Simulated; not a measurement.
# BP (F-43m): O_i (void), q = −2, part 2 of 2

Aim: the structure, spin and electronic states of O_i (void) in BP (F-43m) with charge −2. The model is a cell of 54 host atoms with 1 O put in.

Plane-wave PAW DFT, r2SCAN; relaxation and single points of a defect supercell at fixed charge in a uniform background.

So far. Step 2 (Relaxation, r2SCAN): Among the atoms that came to bonding distance: P24–O55 1.55 Å (from 2.27); B47–O55 1.38 Å (from 1.96).

## 3. Single point on the relaxed structure

Level of this step: plane-wave PAW DFT, r2SCAN; single point of a charged defect supercell on the structure relaxed with r2SCAN; PAW set soft_1.

This run also reports how far each state near the gap is spread.

The input, qm2.point/input.yaml:

```yaml
crystal:
  checkpoint: "../qm2.relax.run"
  host: checkpoint
total_charge: -2
basis:
  ecutwfc: 500
  xc_grid: 2
hamiltonian:
  xc: r2scan
  pseudopotentials: { kind: paw, paw: { folder: soft_1 } }
kpoints:
  mp_grid: { grid: [2, 2, 2], shift: [0.5, 0.5, 0.5] }
scf:
  occupations: { method: fixed }
  max_iter: 100
output:
  forces: true
  eigenvalues: true
  charged_corrections:
    epsilon: 9.31
    static_epsilon: 9.42
    defect_position: [0.75, 0.083333, 0.75]
  eigenstates: { localisation: true }
  populations: true
  band_densities: [{ bands: [v1, v1] }, { bands: [c1, c1] }]
  write_density: true
  write_potential: true
  volumetric_format: npy
checkpoint:
  read: "../qm2.relax.run"
  write: "../qm2.point.run"
  compress: false
  write_wavefunctions: false
  write_every: 100000
```

Launch:

```console
$ dft run input.yaml --threads 4 --pin off --max-ram 7536MiB --backend cpu --events-out ev --progress --plain --runs-dir out
```

Numbers of over 12 decimals in the logs are rounded to 6 here.

Log:

```text
[...]
crystal.checkpoint: the structure is that of <dir>, a `relax` run, at its step 27: its result, under r2scan at a charge of -2 e; 55 atoms read, 0 with a starting moment; crystal.structure_sha256 for this input is
[...]
Crystal: 55 atoms, lattice volume = 630.129 Å³
Basis set: ecut = 500 eV, 16049 PW (Γ), exchange–correlation on 144×144×144 points (8 copies of the dense FFT grid, shifted against one another)
Bands: 167, of which v1, the nominal top of the filled ones, is band 112 counted from 1 (111 counted from 0)
Symmetry: 1 space group operations
[...]
k-points: 4 of 8 (time reversal used)
[...]
Stability of the state it starts from, as read at its close in the unpolarized treatment: not read negative (Ritz values of 1 − χ₀K, real part plus size of imaginary part, from 1.0 to 1.9, by its mixing steps under no symmetry)
[...]
SCF iter   1: F=—  HF=-25294.328426 eV  |F-HF|=—  |Δ(HF+E_count)|=         —  Δρ=1.19e-6  dr2=6.09e-9  dr2_τ=3.38e-10  ethr=8.61e-12  ⟨swp⟩=3.0  Hψ=1571  notcnv=0
[...]
SCF iter   2: F=-25294.328426 eV  HF=-25294.328426 eV  |F-HF|=1.52e-9  |Δ(HF+E_count)|=   2.66e-9  Δρ=7.28e-7  dr2=2.50e-9  dr2_τ=8.19e-11  ethr=2.72e-12  ⟨swp⟩=8.0  Hψ=3105  notcnv=0
SCF 1 converged in 2 iterations: F = -25294.328426 eV  dr2 = 2.50e-9
[...]
SCF converged after 2 iterations
Free energy (F): -25294.328426 eV
[...]
Internal energy: -25294.328426 eV  (E = F + TS)
E sigma→0 (E₀):  -25294.328426 eV
Fermi energy:    11.099538 eV
[...]
--- Forces (eV/Å), atoms counted from 1 ---
  atom   1  B     -0.00033791    -0.00045110     0.00173065
  atom   2  P     -0.00163619     0.00093082     0.00396029
  [... 2 atoms left out ...]
  atom   5  B     -0.00344199     0.00139881     0.00055251
  [... 16 atoms left out ...]
  atom  22  P      0.00517558     0.00425064    -0.00128679
  [... 13 atoms left out ...]
  atom  36  P     -0.00022551     0.00193163     0.00287300
  atom  37  B     -0.00023988     0.00639500    -0.00465950
  [... 2 atoms left out ...]
  atom  40  P      0.00946398    -0.00258306    -0.00912675
  atom  41  B     -0.00315407    -0.00248253    -0.00353986
  [... 5 atoms left out ...]
  atom  47  B      0.00625194     0.00648289    -0.00663666
  [... 4 atoms left out ...]
  atom  52  P      0.00459923    -0.00036412     0.00031021
  [... 1 atom left out ...]
  atom  54  P      0.00294865    -0.00436577    -0.00124005
  atom  55  O     -0.01545518    -0.01097856     0.01881146
  max |Σ_I F_I| component: 4.16e-3 eV/Å
--- Charged-cell corrections in eV (Makov–Payne, q = -2.000 e, ε = 9.310 of the electrons, 9.420 with the ions) ---
[...]
E_corr1          = +1.042146  (monopole, q²α_M/2εL)
  F Makov-Payne    = n/a  (the rows are of the electrons' constant alone; dft place-levels tells what screens the charge)
[...]
--- Band table (eV) ---
[...]
[... further k-points left out ...]
--- Löwdin populations: 55 sites ---
  site symbol       q [e]
     0      B      3.6746
     1      P      4.2984
  [... 2 atoms left out ...]
     4      B      3.6628
  [... 16 atoms left out ...]
    21      P      4.2824
  [... 13 atoms left out ...]
    35      P      4.3288
    36      B      3.6977
  [... 2 atoms left out ...]
    39      P      4.3506
    40      B      3.6535
  [... 5 atoms left out ...]
    46      B      3.3090
  [... 4 atoms left out ...]
    51      P      4.3236
  [... 1 atom left out ...]
    53      P      4.3205
    54      O      6.5997
  spilling = 0.010019 (of n_electrons = 224.000000)
--- Band densities, each state counted as filled ---
  window                                       electrons  max residual (eV)  cut levels
  bands: [v1, v1]                               2.000000             3.5e-9           0
  bands: [c1, c1]                               2.000000             2.0e-5           0
```

It took 29 s on 4 threads of Arm Neoverse V1, shared host; peak memory 2.6 GiB; 1.8 min of CPU time.

States next to the filling edge at the first k-point, on the run's own zero (eigenstates.tsv). The participation number counts the atoms that a state is spread over, of 55; bands count from 0.

| spin | band | energy (eV) | occupation | participation | largest share on | share |
| --- | --- | --- | --- | --- | --- | --- |
| both | 106 | 8.075 | 2.00 | 50.1 | B45 | 0.03 |
| both | 107 | 8.135 | 2.00 | 47.5 | O55 | 0.04 |
| both | 108 | 8.372 | 2.00 | 45.9 | P22 | 0.05 |
| both | 109 | 8.938 | 2.00 | 51.4 | B23 | 0.03 |
| both | 110 | 9.024 | 2.00 | 53.3 | B29 | 0.02 |
| both | 111 | 10.970 | 2.00 | 44.7 | P24 | 0.07 |
| both | 112 | 11.153 | 0.00 | 51.3 | P44 | 0.03 |
| both | 113 | 11.157 | 0.00 | 51.4 | P8 | 0.03 |
| both | 114 | 11.345 | 0.00 | 45.9 | P24 | 0.05 |
| both | 115 | 11.464 | 0.00 | 44.7 | P10 | 0.03 |
| both | 116 | 11.495 | 0.00 | 47.6 | B15 | 0.03 |

Under r2SCAN at the first k-point of a 2×2×2 shifted mesh, the highest filled state is spread over 45 of 55 atoms, and the lowest empty one, 0.18 eV above it, is spread over 51 of 55 atoms.

Valence electrons by atom (Löwdin), nearest atoms first, with the excess over far atoms of the same element, which can also hold differences between inequivalent host sites (the log counts sites from 0):

| atom | distance from the centre (Å) | electrons | excess |
| --- | --- | --- | --- |
| O55 | 1.68 | 6.600 | - |
| B41 | 1.96 | 3.653 | -0.018 |
| B5 | 1.96 | 3.663 | -0.008 |
| B47 | 2.05 | 3.309 | -0.362 |
| B37 | 2.10 | 3.698 | 0.026 |
| P36 | 2.23 | 4.329 | 0.009 |
| P54 | 2.29 | 4.320 | 0.000 |
| P52 | 2.29 | 4.324 | 0.003 |

Smooth density of the highest filled band in the ab plane at fractional z = 0.750, through the centre, with atoms of O within 0.45 Å of it.

Values in units of 1e-3 Å⁻³, 13 rows by 16 columns, each cell a mean:
```
3.9 2.9 2.1 2.0 2.8 4.9 4.7 2.7 1.7 1.7 2.5 3.1 2.4 1.8 1.3 1.9
2.1 3.3 4.5 4.3 2.4 1.9 3.5 4.5 4.1 2.4 1.4 2.2 3.9 5.0 3.8 1.9
1.2 2.0 3.7 4.5 2.8 1.2 1.5 2.6 3.7 3.1 1.5 1.1 2.3 4.1 4.4 2.4
2.3 1.4 1.7 2.8 3.7 2.7 1.6 1.4 2.1 4.0 4.0 2.0 1.3 1.7 3.0 3.7
4.0 2.6 1.6 1.7 2.5 3.4 2.8 1.5 1.3 2.5 4.5 4.2 2.2 1.4 1.2 2.3
2.1 3.7 4.2 3.6 1.8 1.2 3.1 3.9 3.6 2.5 1.7 2.8 3.8 3.7 2.5 1.2
1.2 2.2 4.3 5.1 2.7 0.8 1.7 3.7 4.7 3.6 1.7 1.6 3.1 4.6 4.0 2.0
1.9 1.3 2.0 3.4 3.2 1.5 1.1 1.6 1.7 1.4 1.1 1.1 1.6 2.6 3.6 3.3
4.7 2.1 1.1 1.5 2.6 3.4 2.4 1.1 1.2 2.6 1.2 0.7 1.2 1.4 1.8 4.0
4.3 3.7 2.7 2.1 1.7 2.7 3.7 2.0 1.1 5.5 4.1 0.6 2.1 3.3 2.3 2.0
1.4 2.6 3.9 4.3 2.3 1.1 1.9 2.3 1.7 1.1 1.4 1.0 2.7 5.2 4.1 1.6
1.3 1.5 2.6 4.4 3.8 1.7 1.2 1.6 2.3 2.7 1.8 1.3 2.0 3.7 4.2 2.3
2.8 1.5 1.2 2.5 5.1 4.4 2.0 1.1 1.4 3.2 3.9 2.1 1.0 1.1 2.0 3.2
```
Columns run along a (9.6 Å), rows up along b (9.6 Å). Atoms in or near the plane, at fractional coordinates: O at (0.59, 0.26).

Smooth density of the lowest empty band in the ab plane at fractional z = 0.750, through the centre, with atoms of O within 0.45 Å of it.

Ten steps, logarithmic in the rise over the least value, from '_' (0.13 × 1e-3 Å⁻³) to '@' (5.68 × 1e-3 Å⁻³), each cell a mean:
```
@@@@%%######**++**%%%%%%##**++++**##%%%%######**++--**
%%@@%%####**++==**%%@@@@%%##****##%%%%%%########**==**
##%%%%####**++==++##%%@@@@@@%%%%%%@@@@%%##****##**++++
**######**++++++****##%%%%@@@@@@%%@@@@@@%%##********++
++******++++====++**######%%%%@@%%@@@@@@@@%%##******++
**********++==--++**##########%%%%%%%%@@@@@@%%##******
**************++++**##################%%%%@@@@%%%%##**
%%####**********##########****####******##%%%%%%%%%%##
@@@@%%##**++++++##%%@@%%##**++++**####****##########%%
@@@@@@%%%%##++==**%%@@@@%%##**++**##%%%%######**++**%%
@@@@@@%%%%%%##**++##%%%%%%%%########%%%%%%%%%%##****##
%%@@@@%%%%%%####**++**####%%%%%%%%%%%%%%####%%%%##**##
%%%%@@@@%%####****++==++**##%%@@@@@@@@%%##########**##
##%%@@@@%%##**++****++----==**##@@@@@@@@%%####********
**%%%%@@@@@@##++**##**++--..::==##%%@@@@@@@@##****++++
**##%%@@@@@@@@####%%%%**++--==******%%@@@@@@%%##**++++
##%%%%@@@@@@@@%%##@@@@%%**++++##@@%%**%%@@@@@@%%**++**
%%@@@@@@@@@@%%####%%@@%%##****##@@@@##++%%@@@@%%**++**
##%%@@@@@@@@%%**++##%%%%##******####**--**%%%%%%**++**
##%%%%@@@@@@%%**++##%%%%##******++==::__==**####**++**
####%%%%%%@@%%##****##%%##**++++++++--::--++**********
####%%%%%%%%%%##****##%%%%##**++****++++==++++++++++**
##%%%%%%%%%%%%##****####%%%%##########****++++++++++##
%%%%%%############################%%%%####******++==##
```
Columns run along a (9.6 Å), rows up along b (9.6 Å). Atoms in or near the plane, at fractional coordinates: O at (0.59, 0.26).

Electrostatic potential energy in the ab plane at fractional z = 0.750, through the centre, with atoms of O within 0.45 Å of it. With pseudopotentials it is smooth inside the atoms' cores, unlike the true potential.

Ten even steps from '_' (-4 eV) to '@' (13 eV), each cell a mean:
```
..**%%@@@@%%##::__..**%%@@@@@@##--__::**%%@@@@%%**::__
::++%%%%%%%%%%**--::++%%%%%%%%%%##==--**%%%%%%%%%%**--
**##%%%%%%%%%%%%##**##%%%%%%%%%%%%######%%%%%%%%%%%%##
@@@@@@@@%%##%%%%@@@@%%@@@@%%%%%%%%@@@@@@@@@@%%%%%%%%@@
@@@@@@@@@@%%%%%%@@@@@@@@@@@@%%%%%%@@@@@@@@@@@@%%%%%%@@
@@@@@@@@@@@@%%%%@@@@@@@@@@@@@@%%%%@@@@@@@@@@@@@@%%%%@@
%%@@@@@@@@%%##**##%%@@@@@@@@%%##**##%%@@@@@@@@%%##**##
++%%@@@@@@%%**--::++%%@@@@@@%%**--::++%%@@@@@@%%**--::
..**%%@@@@%%##--__..**%%@@@@%%##--__::**%%@@@@%%##--__
--++%%%%%%%%%%**--::++%%@@@@@@%%**----++%%%%%%%%%%**--
**##%%%%%%%%%%%%##**##%%%%%%%%%%%%##**##%%%%%%%%%%%%##
@@%%@@@@%%%%%%%%@@@@%%@@@@@@%%%%@@@@@@%%@@@@%%%%%%%%@@
@@@@@@@@@@%%%%%%@@@@@@@@@@@@@@@@@@@@@@@@@@@@@@%%%%%%@@
@@@@@@@@@@@@%%%%@@@@@@@@@@@@@@@@@@@@@@@@@@@@@@@@%%%%@@
%%@@@@@@@@%%##**##%%@@@@@@@@@@%%%%%%@@@@@@@@@@%%##**##
++%%@@@@@@%%**==--++%%@@@@@@**::--**%%@@@@@@@@%%**--::
..**%%@@@@@@##==__::**@@@@@@--____..**%%@@@@@@%%##--__
--++%%%%%%%%%%**==--++%%@@@@##______::%%@@@@@@@@%%**--
**##%%%%%%%%%%%%######%%@@@@@@**..__::%%@@@@%%%%%%%%##
@@%%@@@@%%%%%%%%@@@@@@@@@@@@@@@@%%##%%@@@@@@@@%%%%@@@@
@@@@@@@@@@%%%%%%@@@@@@@@@@@@@@@@@@@@@@@@@@@@@@@@%%@@@@
@@@@@@@@@@@@%%%%@@@@@@@@@@@@@@%%@@@@@@@@@@@@@@@@%%%%@@
%%@@@@@@@@%%##**##%%@@@@@@@@%%##**##%%@@@@@@@@%%##**##
++%%@@@@@@%%**::::++%%@@@@@@%%**--::++%%@@@@@@%%**::..
```
Columns run along a (9.6 Å; values clipped at the 3rd and 97th percentile), rows up along b (9.6 Å). Atoms in or near the plane, at fractional coordinates: O at (0.59, 0.26).

From the caveats of place-levels on the r2SCAN run of this state at a 2×2×2 shifted mesh, each cut to its opening words:

- charge −2: it parts from the run at its places by a charge that spreads by about 3 Å along one vector (1.4 Å or more is wide), by its potential at epsilon 9.31, taken for [...]
- charge −2: a band-filling correction moves a carrier to the host's band edge, which changes its energy by -1.215 eV
- charge −2: its alignment with the host at atomic sites is doubtful: the mean over the far sites moves by -0.0548 eV from their farther parts to their nearer, more than [...]
- charge −2: its displacements don't fall off away from the defect: farther atoms stand 0.02 Å off the host's places

## 4. Results

| Property | Result |
| --- | --- |
| charge | −2 |
| total moment | none, the run has no spin polarisation |
| energy gained in the first finished relaxation of this state as set up | 5.54 eV, from the start as set up |
| largest displacement from the places given at the start | 1.67 Å |
| neighbours of O55 | B 1.38, P 1.55, P 2.29, B 2.47, B 2.50, P 2.74, P 2.77 Å |
| highest filled state at the first k-point | spread over 45 of 55 atoms |
| lowest empty state at the first k-point | 0.18 eV above it, spread over 51 of 55 atoms |

In words: At charge −2 the cell relaxes by 5.54 eV from its start (a figure that depends in part on that start) in its first finished relaxation; after the last one (r2SCAN) atoms stand up to 1.67 Å from the places given at the start; at the first k-point the highest filled state is spread over 45 of 55 atoms and the lowest empty one lies 0.18 eV above it. place-levels (r2SCAN) holds charge −2 at 0 μB (lowest) and 2 μB (0.40 eV over the lowest), and puts (−1/−2) at 1.45 eV (with band filling) (no change of the lowest state) above the valence top, with a gap of 1.41 eV. The energy fell by 5.540 eV from the randomly displaced start; against the sites as typed, O55 ends farthest off, by 1.67 Å, once the mean shift is taken out. O55 ends 1.68 Å from where it was put, so the defect's name tells the start alone. Against a neutral run at the same places, place-levels reads the difference in charge as wide (2.98 Å where it is widest against the cell, wide from 1.36 Å); the carrier so read can be that of either run. Under r2SCAN at a 2×2×2 shifted mesh, the place-levels run that reads this state adds a band-filling term of -1.22 eV, which it does where it finds carriers beyond a band edge of the host. Limits: r2SCAN makes the gap too small and tends to spread out bound carriers.

[Logs are printed without paths, hosts, clocks, repeated set-up lines and the standing remarks that a program may print on its own settings, such as how far it seeks lower states.]

[Hosts, paths, dates, database ids (printed as entryN), source tags and the programs' standing remarks are cut or masked in the printed files.]

[A defect's name tells the site on which it was built; relaxed atoms can leave that site.]

[For some hosts the program warned that the k-mesh of the response run may be too coarse for force constants and the static dielectric constant; such warnings are not shown here.]
